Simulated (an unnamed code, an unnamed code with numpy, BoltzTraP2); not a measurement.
# Calculated records

```xyz
3
Lattice="3.625 0.000 0.000 -1.812 3.139 0.000 0.000 0.000 5.874" Properties=species:S:1:pos:R:3 pbc="T T T" subject="HfSeS: polar coupling, polarons and model mobilities" method="DFT PBEsol+D4, scalar-relativistic, plane waves, PAW" program="unnamed code and the unnamed code with numpy post-processing" settings_of_one_run="cutoff 420 eV, 12×12×6 k-mesh, fixed occupations" cost="3 runs, 4.7 min in all on 2 threads of Intel Xeon Platinum 8488C (Sapphire Rapids), shared host (the runs of this entry)" notes="The continuum model cannot tell whether a carrier traps itself on a few atoms, as holes do in many halides and oxides. Two models stand side by side: the polaron model dresses the carrier and counts polar modes alone, while the relaxation-time model keeps the bare mass and adds acoustic and impurity scattering, so their mobilities need not agree. Hellwarth’s formula also reads low where kT is well under the phonon energy, by about 3kT/2ħω. These are closed-form models on parabolic, isotropic bands, good for trends. They leave out intervalley, optical deformation and piezoelectric scattering, so where polar coupling is weak the mobilities can be several times too high, for holes up to ten times. Semilocal functionals usually give gaps that are too small, and light masses that are too light along with them. Spin–orbit coupling is left out, which can shift and split bands of the heavier elements. The field response is not converged on this k-mesh." electron_polaron="α = 0.97, binding 31.8 meV, Hellwarth mobility (polar modes) 71.4 cm²/Vs at 300 K" hole_polaron="α = 0.814, binding 26.6 meV, Hellwarth mobility (polar modes) 103 cm²/Vs at 300 K" electron_mobility_model_300_k_1e17_cm_minus3="87.8 cm²/Vs" hole_mobility_model_300_k_1e17_cm_minus3="137 cm²/Vs" electron_hydrogenic_level="4.54 meV, effective-mass donor or acceptor, conductivity mass and static constant" electron_bohr_radius="43.4 Å" hole_hydrogenic_level="3.87 meV, effective-mass donor or acceptor, conductivity mass and static constant" hole_bohr_radius="50.9 Å" froehlich_estimate_of_the_gap_shift="-57.5 meV, zero-point, weak-coupling estimate" wannier_exciton_binding="19, 2.09 meV, with eps_inf and with eps_static"
Hf    0.000    0.000    5.799
Se    0.000    2.093    1.555
S     1.812    1.046    4.394
```

[Launcher and loader lines and one remark on files are left out of these logs.]

[Logs are printed without paths, hosts, clocks, repeated set-up lines and the standing remarks that a program may print on its own settings, such as how far it seeks lower states.]

[Hosts, paths, dates, database ids (printed as entryN), source tags and the programs' standing remarks are cut or masked in the printed files.]
